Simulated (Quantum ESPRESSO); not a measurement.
## BN: pressure against volume, fitted and tested on a withheld row

System: BN, 1 B and 1 N in the cell, space group F-43m. From the study “BN (F-43m): from strain to phonon shift”.

Method: DFT PBE, scalar-relativistic, plane waves, PseudoDojo norm-conserving pseudopotentials (Quantum ESPRESSO 7.5). Settings shared by all rows: cutoff 92 Ry, 12×12×12 k-mesh, fixed occupations, SCF threshold 1.00e-12 Ry.

Each row is one run; the cell is scaled evenly and the fractional positions agree within 0.0002.

The table, with one value held back (times on 4 MPI ranks of Arm Neoverse V1, shared host):

```tsv
volume (Å³/atom)	pressure (GPa)	time
5.5895	25.74	3.7 s
5.7679	11.96	4 s
5.9463	0.00	3.8 s
6.1247	?	3.9 s
6.3031	-19.42	3.6 s
```

Fit the rows given and predict the pressure at volume = 6.1247 Å³/atom.

**Law.** The bulk modulus is B = −dP/d ln V, and it changes with volume, so the pressure is fitted as a parabola in u = ln(V/5.9463). In symbols, P = c0 + c1 u + c2 u², with pressure in GPa.

**Fit.** Least squares on 4 rows gives c0 = -0.023056, c1 = -373.231 and c2 = 693.884.

```tsv
volume (Å³/atom)	u	computed	fit	computed − fit
5.5895	-0.061879	25.74	25.729	0.011
5.7679	-0.030461	11.96	11.990	-0.030
5.9463	0	0.00	-0.023	0.023
6.3031	0.058272	-19.42	-19.416	-0.004
```

At V = 5.9463, where u = 0, the slope gives B = −dP/d ln V = 373 GPa. The fit crosses zero pressure at u = -6.2e-5, V = 5.946 Å³/atom.

**Prediction.** At volume = 6.1247 Å³/atom, u = 0.029561, so the law predicts -10.450 GPa. The computed value is -10.39 GPa, 0.060 above the prediction (0.6 % of it). The row lies between fitted rows, so this is an interpolation.

[Host names and launcher messages were left out of these logs when they were recorded.]

[Logs are printed without paths, hosts, clocks, repeated set-up lines and the standing remarks that a program may print on its own settings, such as how far it seeks lower states.]

[Hosts, paths, dates, database ids (printed as entryN), source tags and the programs' standing remarks are cut or masked in the printed files.]
